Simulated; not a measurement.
# Surface bands of Pd(110), 11 layers

Which states of Pd(110), 11 layers live at the surface?

Main program and level: unnamed code; plane-wave DFT, PBE, built-in PAW, in the first sound run; inputs show where later runs differ.

**What experiment says.**

For Pd (clean (110) face, a compiled value), “Anisotropic work function of elemental crystals” (2019, arxiv:1902.07811) quotes earlier work: work function (clean (110) face, a compiled value) 5.07 eV.

## (1) Set-up

The cell holds 11 atoms: 11 Pd. Its edges and angles: a = 3.890 Å, b = 2.751 Å, c = 31.753 Å, α = 90.0°, β = 90.0°, γ = 90.0°. Vacuum lies along c.

## (2) Relaxation

The structure is relaxed first, because levels and dipoles at a surface follow the positions of the outer atoms.

The input, input.yaml:

```yaml
crystal:
  lattice:
    - [3.89, 0.0, 0.0]
    - [0.0, 2.7506453788, 0.0]
    - [0.0, 0.0, 31.7532268941]
  atoms:
    - { symbol: Pd, position: [0.0, 0.0, 0.2834357601] }
    - { symbol: Pd, position: [0.5, 0.5, 0.3267486081] }
    - { symbol: Pd, position: [0.0, 0.0, 0.3700614561] }
    - { symbol: Pd, position: [0.5, 0.5, 0.413374304] }
    - { symbol: Pd, position: [0.0, 0.0, 0.456687152] }
    - { symbol: Pd, position: [0.5, 0.5, 0.5] }
    - { symbol: Pd, position: [0.0, 0.0, 0.543312848] }
    - { symbol: Pd, position: [0.5, 0.5, 0.586625696] }
    - { symbol: Pd, position: [0.0, 0.0, 0.6299385439] }
    - { symbol: Pd, position: [0.5, 0.5, 0.6732513919] }
    - { symbol: Pd, position: [0.0, 0.0, 0.7165642399] }
kpoints:
  mp_grid: { grid: [10, 14, 1] }
hamiltonian:
  xc: pbe
scf:
  occupations: { method: fermi_dirac, width: 0.1 }
  convergence: { dr2_threshold: 1.0e-08 }
efield:
  axis: 3
  dipole_correction: true
  ramp_position: 0.97
  ramp_width: 0.06
relax:
  f_tol: 0.01
  max_steps: 60
  constraints: [{ sites: [3, 4, 5, 6, 7] }]
output:
  write_potential: true
  write_density: true
  volumetric_format: npy
```

Launch:

```console
$ dft run input.yaml --threads 4 --pin off --max-ram 12288MiB --backend cpu --events-out ev --progress --plain --runs-dir out
```

Numbers of over 12 decimals in the logs are rounded to 6 here.

The log of the run:

```text
Engine: dft, aarch64-unknown-linux-gnu
Pseudopotentials: kind: paw
Pseudopotential: Pd, paw, valence charge 18, recommended cutoff 420 eV (normal), Pd.paw
Functional definition: PBE
  parameter kappa = 0.804
  parameter beta = 0.066725
  exchange = pbe_x(kappa = kappa, mu = beta*pi^2/3)
  correlation = pbe_c(beta = beta)
Crystal: 11 atoms, lattice volume = 339.760 Å³
Basis set: ecut = 420 eV, 6659 PW (Γ), exchange–correlation on 54×40×432 points (8 copies of the dense FFT grid, shifted against one another)
Bands: 119, of which v1, the nominal top of the filled ones, is band 99 counted from 1 (98 counted from 0)
Symmetry: 4 space group operations
k-points: 48 of 140
Non-local potential: Pd, projectors of the file, l = 0: 2, l = 1: 2, l = 2: 2, l = 3: 1
PAW form: soft (Blöchl's): semilocal exchange-correlation on the pseudo side does not see the compensation charge
PAW one-centre angular grid: Pd, 590 points (default); XC on 64 Gauss nodes
Initial density: superposition of atomic densities (neutral atoms: chi_scale 0, normalization atom), corrected by the library's trained network
Initial wavefunctions: pseudopotential atomic-orbital guess
Functional: x = pbe(κ = 0.804, μ = 0.219515), c = pbe(β = 0.066725)
SCF iter   1: F=—  HF=-76699.534926 eV  |F-HF|=—  |Δ(HF+E_count)|=         —  Δρ=1.46e-2  dr2=1.17e1  ethr=1.77e-3  p=0.000 e·Å  D=2.39e-13 V/Å  ΔV_dip=-0.00 eV  dr2_dipole=1.10e-6  V_vac-E_F(+/−)=4.45/4.45 eV  ⟨swp⟩=6.9  Hψ=22066  notcnv=0  defer=148
efield: sawtooth ramp at fractional position 0.9700 (set: `efield.ramp_position`, or a place that a band, a saddle search or an elastic batch's reference lends), width 0.0600; the density the first Hamiltonian is built on has a dipole p = 0.000 e·Å; the dipole correction subtracts the counter field D = 2.39e-13 V/Å, which shifts the + side's vacuum level by -0.00 eV against the − side's; the planar-averaged density in the ramp window peaks in size at 1.8e-6 e/Å³
preconditioner: auto → LDOS  [metal: Δε(μ)=0.005 eV  Ē_g=7.229 eV  σ=0.100 eV  W_gap=0.01  n_scr=84 (ndim 8)  ℏωp=21.1 eV  f_vac=0.488  D(μ)=22.86/eV (n_scr^D=260)  β→1.0]
SCF iter   2: F=—  HF=-76699.442244 eV  |F-HF|=—  |Δ(HF+E_count)|=   9.27e-2  Δρ=4.67e-3  dr2=2.90e-1  ethr=1.77e-3  p=0.000 e·Å  D=1.21e-5 V/Å  ΔV_dip=-0.00 eV  dr2_dipole=1.39e-6  V_vac-E_F(+/−)=4.72/4.72 eV  ⟨swp⟩=2.3  Hψ=6870  notcnv=0  defer=276
SCF iter   3: F=—  HF=-76699.452366 eV  |F-HF|=—  |Δ(HF+E_count)|=   1.01e-2  Δρ=2.78e-3  dr2=6.99e-2  ethr=1.46e-4  p=-0.000 e·Å  D=-1.25e-6 V/Å  ΔV_dip=0.00 eV  dr2_dipole=6.52e-10  V_vac-E_F(+/−)=4.71/4.71 eV  ⟨swp⟩=2.1  Hψ=8424  notcnv=0  defer=297
SCF iter   4: F=—  HF=-76699.443100 eV  |F-HF|=—  |Δ(HF+E_count)|=   9.27e-3  Δρ=8.83e-4  dr2=3.91e-3  ethr=3.53e-5  p=0.000 e·Å  D=2.01e-6 V/Å  ΔV_dip=-0.00 eV  dr2_dipole=2.64e-9  V_vac-E_F(+/−)=4.75/4.75 eV  ⟨swp⟩=2.0  Hψ=8200  notcnv=0  defer=297
SCF iter   5: F=—  HF=-76699.443119 eV  |F-HF|=—  |Δ(HF+E_count)|=   1.96e-5  Δρ=3.54e-4  dr2=1.31e-3  ethr=1.97e-6  p=0.000 e·Å  D=9.90e-7 V/Å  ΔV_dip=-0.00 eV  dr2_dipole=9.42e-10  V_vac-E_F(+/−)=4.76/4.76 eV  ⟨swp⟩=2.6  Hψ=8456  notcnv=0  defer=297
SCF iter   6: F=—  HF=-76699.443089 eV  |F-HF|=—  |Δ(HF+E_count)|=   3.09e-5  Δρ=2.10e-4  dr2=3.47e-4  ethr=6.59e-7  p=-0.000 e·Å  D=-7.50e-9 V/Å  ΔV_dip=0.00 eV  dr2_dipole=1.04e-9  V_vac-E_F(+/−)=4.76/4.76 eV  ⟨swp⟩=1.5  Hψ=5500  notcnv=0  defer=297
SCF iter   7: F=—  HF=-76699.443090 eV  |F-HF|=—  |Δ(HF+E_count)|=   9.86e-7  Δρ=6.86e-5  dr2=3.92e-5  ethr=1.75e-7  p=-0.000 e·Å  D=-1.31e-7 V/Å  ΔV_dip=0.00 eV  dr2_dipole=5.11e-11  V_vac-E_F(+/−)=4.77/4.77 eV  ⟨swp⟩=1.8  Hψ=7168  notcnv=0  defer=297
SCF iter   8: F=—  HF=-76699.443143 eV  |F-HF|=—  |Δ(HF+E_count)|=   5.38e-5  Δρ=3.18e-5  dr2=9.51e-6  ethr=1.98e-8  p=-0.000 e·Å  D=-7.47e-8 V/Å  ΔV_dip=0.00 eV  dr2_dipole=8.18e-11  V_vac-E_F(+/−)=4.77/4.77 eV  ⟨swp⟩=1.9  Hψ=6608  notcnv=0  defer=297
SCF iter   9: F=—  HF=-76699.443471 eV  |F-HF|=—  |Δ(HF+E_count)|=   3.28e-4  Δρ=1.76e-5  dr2=1.73e-6  ethr=4.80e-9  p=-0.000 e·Å  D=-6.70e-8 V/Å  ΔV_dip=0.00 eV  dr2_dipole=2.13e-11  V_vac-E_F(+/−)=4.77/4.77 eV  ⟨swp⟩=2.0  Hψ=8168  notcnv=0  defer=287
SCF iter  10: F=—  HF=-76699.443470 eV  |F-HF|=—  |Δ(HF+E_count)|=   5.31e-7  Δρ=7.97e-6  dr2=3.28e-7  ethr=8.74e-10  p=-0.000 e·Å  D=-3.22e-9 V/Å  ΔV_dip=0.00 eV  dr2_dipole=2.12e-12  V_vac-E_F(+/−)=4.77/4.77 eV  ⟨swp⟩=1.9  Hψ=7218  notcnv=0  defer=287
SCF iter  11: F=—  HF=-76699.443471 eV  |F-HF|=—  |Δ(HF+E_count)|=   3.49e-7  Δρ=2.24e-6  dr2=5.69e-8  ethr=1.66e-10  p=0.000 e·Å  D=8.58e-9 V/Å  ΔV_dip=-0.00 eV  dr2_dipole=1.09e-13  V_vac-E_F(+/−)=4.77/4.77 eV  ⟨swp⟩=2.2  Hψ=7830  notcnv=0  defer=287
SCF iter  12: F=-76699.443471 eV  HF=-76699.443471 eV  |F-HF|=4.22e-10  |Δ(HF+E_count)|=   1.82e-7  Δρ=1.07e-6  dr2=5.80e-9  ethr=5.05e-12  p=0.000 e·Å  D=4.49e-9 V/Å  ΔV_dip=-0.00 eV  dr2_dipole=6.89e-13  V_vac-E_F(+/−)=4.77/4.77 eV  ⟨swp⟩=9.1  Hψ=36124  notcnv=0
SCF 1 converged in 12 iterations: F = -76699.443471 eV  dr2 = 5.80e-9
  greatest PAW one-centre occupation: 0.999 electrons in one spin orbital (limit 2), on the Pd atom at site 0 (counted from 0), in its partial waves of l = 0
relax step   1: F+E_penalty+E_count = -76699.44347099 eV  Δ(F+E_penalty+E_count) = +0.000e0 eV  max|allowed force component| = 5.775e-1 eV/Å  Δτ_max = 0.0000 Å  (12 SCF iters, accepted)
Initial density: handed on by an earlier stage of this run
Initial wavefunctions: those handed on with the density
iter 1 solved again at ethr=3.24e-4 eV; its pass at ethr=3.10e-3 eV (dr2=6.41e-1 eV) is discarded
SCF iter   1: F=—  HF=-76699.603531 eV  |F-HF|=—  |Δ(HF+E_count)|=         —  Δρ=1.14e-2  dr2=6.22e-1  ethr=3.24e-4  p=0.000 e·Å  D=4.49e-9 V/Å  ΔV_dip=-0.00 eV  dr2_dipole=1.04e-11  V_vac-E_F(+/−)=4.78/4.78 eV  ⟨swp⟩=1.6  Hψ=20861  notcnv=0  defer=320
efield: sawtooth ramp at fractional position 0.9700 (set: `efield.ramp_position`, or a place that a band, a saddle search or an elastic batch's reference lends), width 0.0600; the density the first Hamiltonian is built on has a dipole p = 0.000 e·Å; the dipole correction subtracts the counter field D = 4.49e-9 V/Å, which shifts the + side's vacuum level by -0.00 eV against the − side's; the planar-averaged density in the ramp window peaks in size at 3.5e-6 e/Å³
preconditioner: auto → LDOS  [metal: Δε(μ)=0.004 eV  Ē_g=7.290 eV  σ=0.100 eV  W_gap=0.01  n_scr=84 (ndim 8)  ℏωp=21.1 eV  f_vac=0.483  D(μ)=23.38/eV (n_scr^D=264)  β→1.0]
[...]
SCF iter   1: F=—  HF=-76699.515687 eV  |F-HF|=—  |Δ(HF+E_count)|=         —  Δρ=2.47e-3  dr2=2.56e-2  ethr=1.37e-4  p=0.000 e·Å  D=3.49e-9 V/Å  ΔV_dip=-0.00 eV  dr2_dipole=3.41e-11  V_vac-E_F(+/−)=4.79/4.79 eV  ⟨swp⟩=3.4  Hψ=10900  notcnv=0  defer=340
efield: sawtooth ramp at fractional position 0.9700 (set: `efield.ramp_position`, or a place that a band, a saddle search or an elastic batch's reference lends), width 0.0600; the density the first Hamiltonian is built on has a dipole p = 0.000 e·Å; the dipole correction subtracts the counter field D = 3.49e-9 V/Å, which shifts the + side's vacuum level by -0.00 eV against the − side's; the planar-averaged density in the ramp window peaks in size at 4.3e-6 e/Å³
preconditioner: auto → LDOS  [metal: Δε(μ)=0.004 eV  Ē_g=7.320 eV  σ=0.100 eV  W_gap=0.01  n_scr=84 (ndim 8)  ℏωp=21.1 eV  f_vac=0.484  D(μ)=23.51/eV (n_scr^D=264)  β→1.0]
SCF iter   2: F=—  HF=-76699.515063 eV  |F-HF|=—  |Δ(HF+E_count)|=   6.23e-4  Δρ=1.67e-3  dr2=2.35e-2  ethr=1.29e-5  p=0.000 e·Å  D=5.18e-8 V/Å  ΔV_dip=-0.00 eV  dr2_dipole=7.40e-13  V_vac-E_F(+/−)=4.82/4.82 eV  ⟨swp⟩=2.9  Hψ=10916  notcnv=0  defer=329
SCF iter   3: F=—  HF=-76699.511066 eV  |F-HF|=—  |Δ(HF+E_count)|=   4.00e-3  Δρ=4.44e-4  dr2=1.41e-3  ethr=1.19e-5  p=0.000 e·Å  D=1.07e-9 V/Å  ΔV_dip=-0.00 eV  dr2_dipole=1.32e-13  V_vac-E_F(+/−)=4.80/4.80 eV  ⟨swp⟩=2.0  Hψ=8246  notcnv=0  defer=329
SCF iter   4: F=—  HF=-76699.510906 eV  |F-HF|=—  |Δ(HF+E_count)|=   1.59e-4  Δρ=2.01e-4  dr2=1.94e-4  ethr=7.13e-7  p=-0.000 e·Å  D=-5.13e-9 V/Å  ΔV_dip=0.00 eV  dr2_dipole=1.92e-13  V_vac-E_F(+/−)=4.80/4.80 eV  ⟨swp⟩=2.9  Hψ=9382  notcnv=0  defer=329
SCF iter   5: F=—  HF=-76699.510878 eV  |F-HF|=—  |Δ(HF+E_count)|=   2.81e-5  Δρ=8.40e-5  dr2=4.92e-5  ethr=9.78e-8  p=-0.000 e·Å  D=-3.33e-9 V/Å  ΔV_dip=0.00 eV  dr2_dipole=7.34e-14  V_vac-E_F(+/−)=4.80/4.80 eV  ⟨swp⟩=2.1  Hψ=7922  notcnv=0  defer=329
SCF iter   6: F=—  HF=-76699.510970 eV  |F-HF|=—  |Δ(HF+E_count)|=   9.19e-5  Δρ=5.16e-5  dr2=1.71e-5  ethr=2.48e-8  p=-0.000 e·Å  D=-2.78e-9 V/Å  ΔV_dip=0.00 eV  dr2_dipole=7.57e-12  V_vac-E_F(+/−)=4.80/4.80 eV  ⟨swp⟩=1.4  Hψ=5548  notcnv=0  defer=329
SCF iter   7: F=—  HF=-76699.511299 eV  |F-HF|=—  |Δ(HF+E_count)|=   3.29e-4  Δρ=1.81e-5  dr2=2.29e-6  ethr=8.63e-9  p=-0.000 e·Å  D=-5.60e-9 V/Å  ΔV_dip=0.00 eV  dr2_dipole=8.52e-12  V_vac-E_F(+/−)=4.80/4.80 eV  ⟨swp⟩=1.8  Hψ=7064  notcnv=0  defer=329
SCF iter   8: F=—  HF=-76699.511299 eV  |F-HF|=—  |Δ(HF+E_count)|=   7.09e-8  Δρ=5.20e-6  dr2=1.60e-7  ethr=1.16e-9  p=0.000 e·Å  D=7.00e-10 V/Å  ΔV_dip=-0.00 eV  dr2_dipole=2.00e-12  V_vac-E_F(+/−)=4.80/4.80 eV  ⟨swp⟩=1.9  Hψ=6977  notcnv=0  defer=329
SCF iter   9: F=—  HF=-76699.511299 eV  |F-HF|=—  |Δ(HF+E_count)|=   2.29e-7  Δρ=1.93e-6  dr2=4.80e-8  ethr=8.10e-11  p=0.000 e·Å  D=1.41e-9 V/Å  ΔV_dip=-0.00 eV  dr2_dipole=1.89e-12  V_vac-E_F(+/−)=4.80/4.80 eV  ⟨swp⟩=2.1  Hψ=7981  notcnv=0  defer=329
SCF iter  10: F=—  HF=-76699.511299 eV  |F-HF|=—  |Δ(HF+E_count)|=   3.69e-8  Δρ=9.99e-7  dr2=1.22e-8  ethr=2.43e-11  p=0.000 e·Å  D=2.10e-9 V/Å  ΔV_dip=-0.00 eV  dr2_dipole=2.78e-13  V_vac-E_F(+/−)=4.80/4.80 eV  ⟨swp⟩=1.6  Hψ=6067  notcnv=0  defer=329
SCF iter  11: F=-76699.511299 eV  HF=-76699.511299 eV  |F-HF|=5.94e-9  |Δ(HF+E_count)|=   2.12e-9  Δρ=4.59e-7  dr2=1.45e-9  ethr=5.05e-12  p=-0.000 e·Å  D=-1.70e-10 V/Å  ΔV_dip=0.00 eV  dr2_dipole=5.04e-13  V_vac-E_F(+/−)=4.80/4.80 eV  ⟨swp⟩=8.2  Hψ=33170  notcnv=0
SCF 3 converged in 11 iterations: F = -76699.511299 eV  dr2 = 1.45e-9
  greatest PAW one-centre occupation: 0.999 electrons in one spin orbital (limit 2), on the Pd atom at site 10 (counted from 0), in its partial waves of l = 0
relax step   3: F+E_penalty+E_count = -76699.51129898 eV  Δ(F+E_penalty+E_count) = -2.733e-3 eV  max|allowed force component| = 8.647e-3 eV/Å  Δτ_max = 0.0271 Å  (11 SCF iters, accepted)
NSCF: frozen V_eff on 48 k-points
the band table was solved once a step of the walk had ended and its energy, with any forces and stress, was formed, with the checks that follow a solve (29396 applications of the Hamiltonian). They found nothing against the state; the energy, forces and stress were not computed again (output.eigenvalues in the input reference)
WARN: The output density's exchange-correlation potential varies sharply where the density is thin. Do not read a vacuum level from v_tot or v_xc, or from such a field of the output density. On a cell that repeats whose density bears no net charge and no dipole along the vacuum's axis use v_es (v_loc + v_h of the components); under efield.dipole_correction with no amplitude use v_es + v_field, which holds any externa [...]
SCF converged after 11 iterations
Free energy (F): -76699.511299 eV
Harris-Foulkes:  -76699.511299 eV  (|F-HF|=5.94e-9)
Internal energy: -76698.770907 eV  (E = F + TS)
E sigma→0 (E₀):  -76699.141103 eV
Entropy (-TS):   -0.740392 eV (-67.308 meV/atom)
Fermi energy:    6.954119 eV
Dipole field:    D = 0.000001 V/Å  (p = 0.000001 e·Å, saw-weighted, corrected)
Work function:   Φ+ = 4.7970 eV   Φ− = 4.7970 eV
Levels:          The Fermi level and band energies are counted from a zero that moves with the ramp; work functions are not
--- Per-component energies (eV) ---
  E_band       = -4017.516997
  E_kinetic    = 5649.802943
  E_local      = -490572.168798  (includes V_loc(G=0)·N_el)
  E_nonlocal   = 2391.671341
  E_hartree    = 242231.515879
  E_xc         = -1852.233112
  E_vxc        = -2323.300238  (∫ρ·V_xc dr)
  E_paw        = -41254.429378  (= ΣΔE_a)
  E_vpaw       = -3626.549624  (= ΣTr[D̂ρ^β])
  E_aug_tail   = 0.002465  (compensation charges beyond the density's cutoff)
  E_efield     = 0.000000  (sawtooth field / dipole correction)
  E_vefield    = 0.000000  (∫n·V_field dr)
  E_ewald      = 206707.067753
  E_smearing   = -0.740392  (= −TS)
  E_closure    = 0.000000  (closes the sum)
  Σ components = -76699.511299   (vs F -76699.511299, Δ=0.00e0)
--- Forces (eV/Å), atoms counted from 1 ---
  atom   1  Pd    -0.00000000     0.00000000     0.00341423
  atom   2  Pd     0.00000000     0.00000000    -0.00864697
  atom   3  Pd     0.00000000     0.00000000     0.00318360
  atom   4  Pd     0.00000000    -0.00000000    -0.31713687
  atom   5  Pd     0.00000000    -0.00000000    -0.19030969
  atom   6  Pd     0.00000000    -0.00000000     0.00000010
  atom   7  Pd    -0.00000000     0.00000000     0.19030973
  atom   8  Pd    -0.00000000     0.00000000     0.31713674
  atom   9  Pd     0.00000000     0.00000000    -0.00318356
  atom  10  Pd     0.00000000     0.00000000     0.00864714
  atom  11  Pd     0.00000000    -0.00000000    -0.00341438
  max |Σ_I F_I| component: 6.75e-8 eV/Å
--- Band table (eV; the first three rows and the last of 48) ---
  k-point 0: bands = [... 95 lower, 6.4066, 6.6570, 6.6595, 6.8282, 6.9591, 6.9757, 7.0461, 7.1200, ... 16 higher]
  k-point 1: bands = [... 95 lower, 6.4696, 6.5823, 6.7078, 6.7451, 6.8401, 6.9502, 7.0908, 7.0911, ... 16 higher]
  k-point 2: bands = [... 95 lower, 6.4367, 6.5018, 6.5442, 6.6221, 6.7445, 7.0229, 7.1814, 7.1960, ... 16 higher]
  k-point 47: bands = [... 95 lower, 6.9784, 7.0049, 7.1021, 7.1361, 8.5443, 8.6166, 9.7286, 9.8749, ... 16 higher]
--- Relaxed structure (3 steps of the walk, 3 accepted, 0 SCFs on fresh bases) ---
  F+E_penalty+E_count = -76699.51129898 eV   max|allowed force component| = 8.647e-3 eV/Å
  atoms:
    - { symbol: Pd, position: [0, 0, 0.281423] }
    - { symbol: Pd, position: [0.5, 0.500000, 0.322805] }
    - { symbol: Pd, position: [0, 0, 0.368274] }
    - { symbol: Pd, position: [0.5, 0.500000, 0.413374] }
    - { symbol: Pd, position: [0.0, 0.0, 0.456687152] }
    - { symbol: Pd, position: [0.5, 0.500000, 0.5] }
    - { symbol: Pd, position: [0.0, 0.0, 0.543312848] }
    - { symbol: Pd, position: [0.5, 0.500000, 0.586625696] }
    - { symbol: Pd, position: [0, 0, 0.631726] }
    - { symbol: Pd, position: [0.5, 0.500000, 0.677195] }
    - { symbol: Pd, position: [0, 0, 0.718577] }
```

Run time: 2.8 min. Hardware: 4 threads of Arm Neoverse V2, shared host; peak memory 1.9 GiB.

Step by step:

```
step  energy less that of the first step (eV)  largest force component (eV/Å)
   1                                   0.0000                          0.5775
   2                                  -0.0651                          0.0612
   3                                  -0.0678                          0.0086
```

Forces are held to the 4 operations that the run works with; a distortion that breaks them can't arise in this run.

The atoms that moved most (Å):

```
atom     dx     dy      dz  length
 Pd2  0.000  0.000  -0.125   0.125
Pd10  0.000  0.000   0.125   0.125
 Pd1  0.000  0.000  -0.064   0.064
Pd11  0.000  0.000   0.064   0.064
 Pd3  0.000  0.000  -0.057   0.057
 Pd9  0.000  0.000   0.057   0.057
```

Numbers from this step:

```yaml
energy_at_zero_smearing: -76699.1411 eV
work_function_upper_face: 4.797 eV
```

The relaxation took 3 steps and lowered the energy by 0.068 eV; the largest force on the free atoms ends at 0.0086 eV/Å.

The work function of the upper face is 4.80 eV.

(Continued in part 2 of 4.)

[Logs are printed without paths, hosts, clocks, repeated set-up lines and the standing remarks that a program may print on its own settings, such as how far it seeks lower states.]

[Hosts, paths, dates, database ids (printed as entryN), source tags and the programs' standing remarks are cut or masked in the printed files.]

[Maps of the electrostatic potential energy from the program leave out the sawtooth potential of an applied field or a dipole correction, so their vacuum need not be flat; planar profiles and work functions include it.]
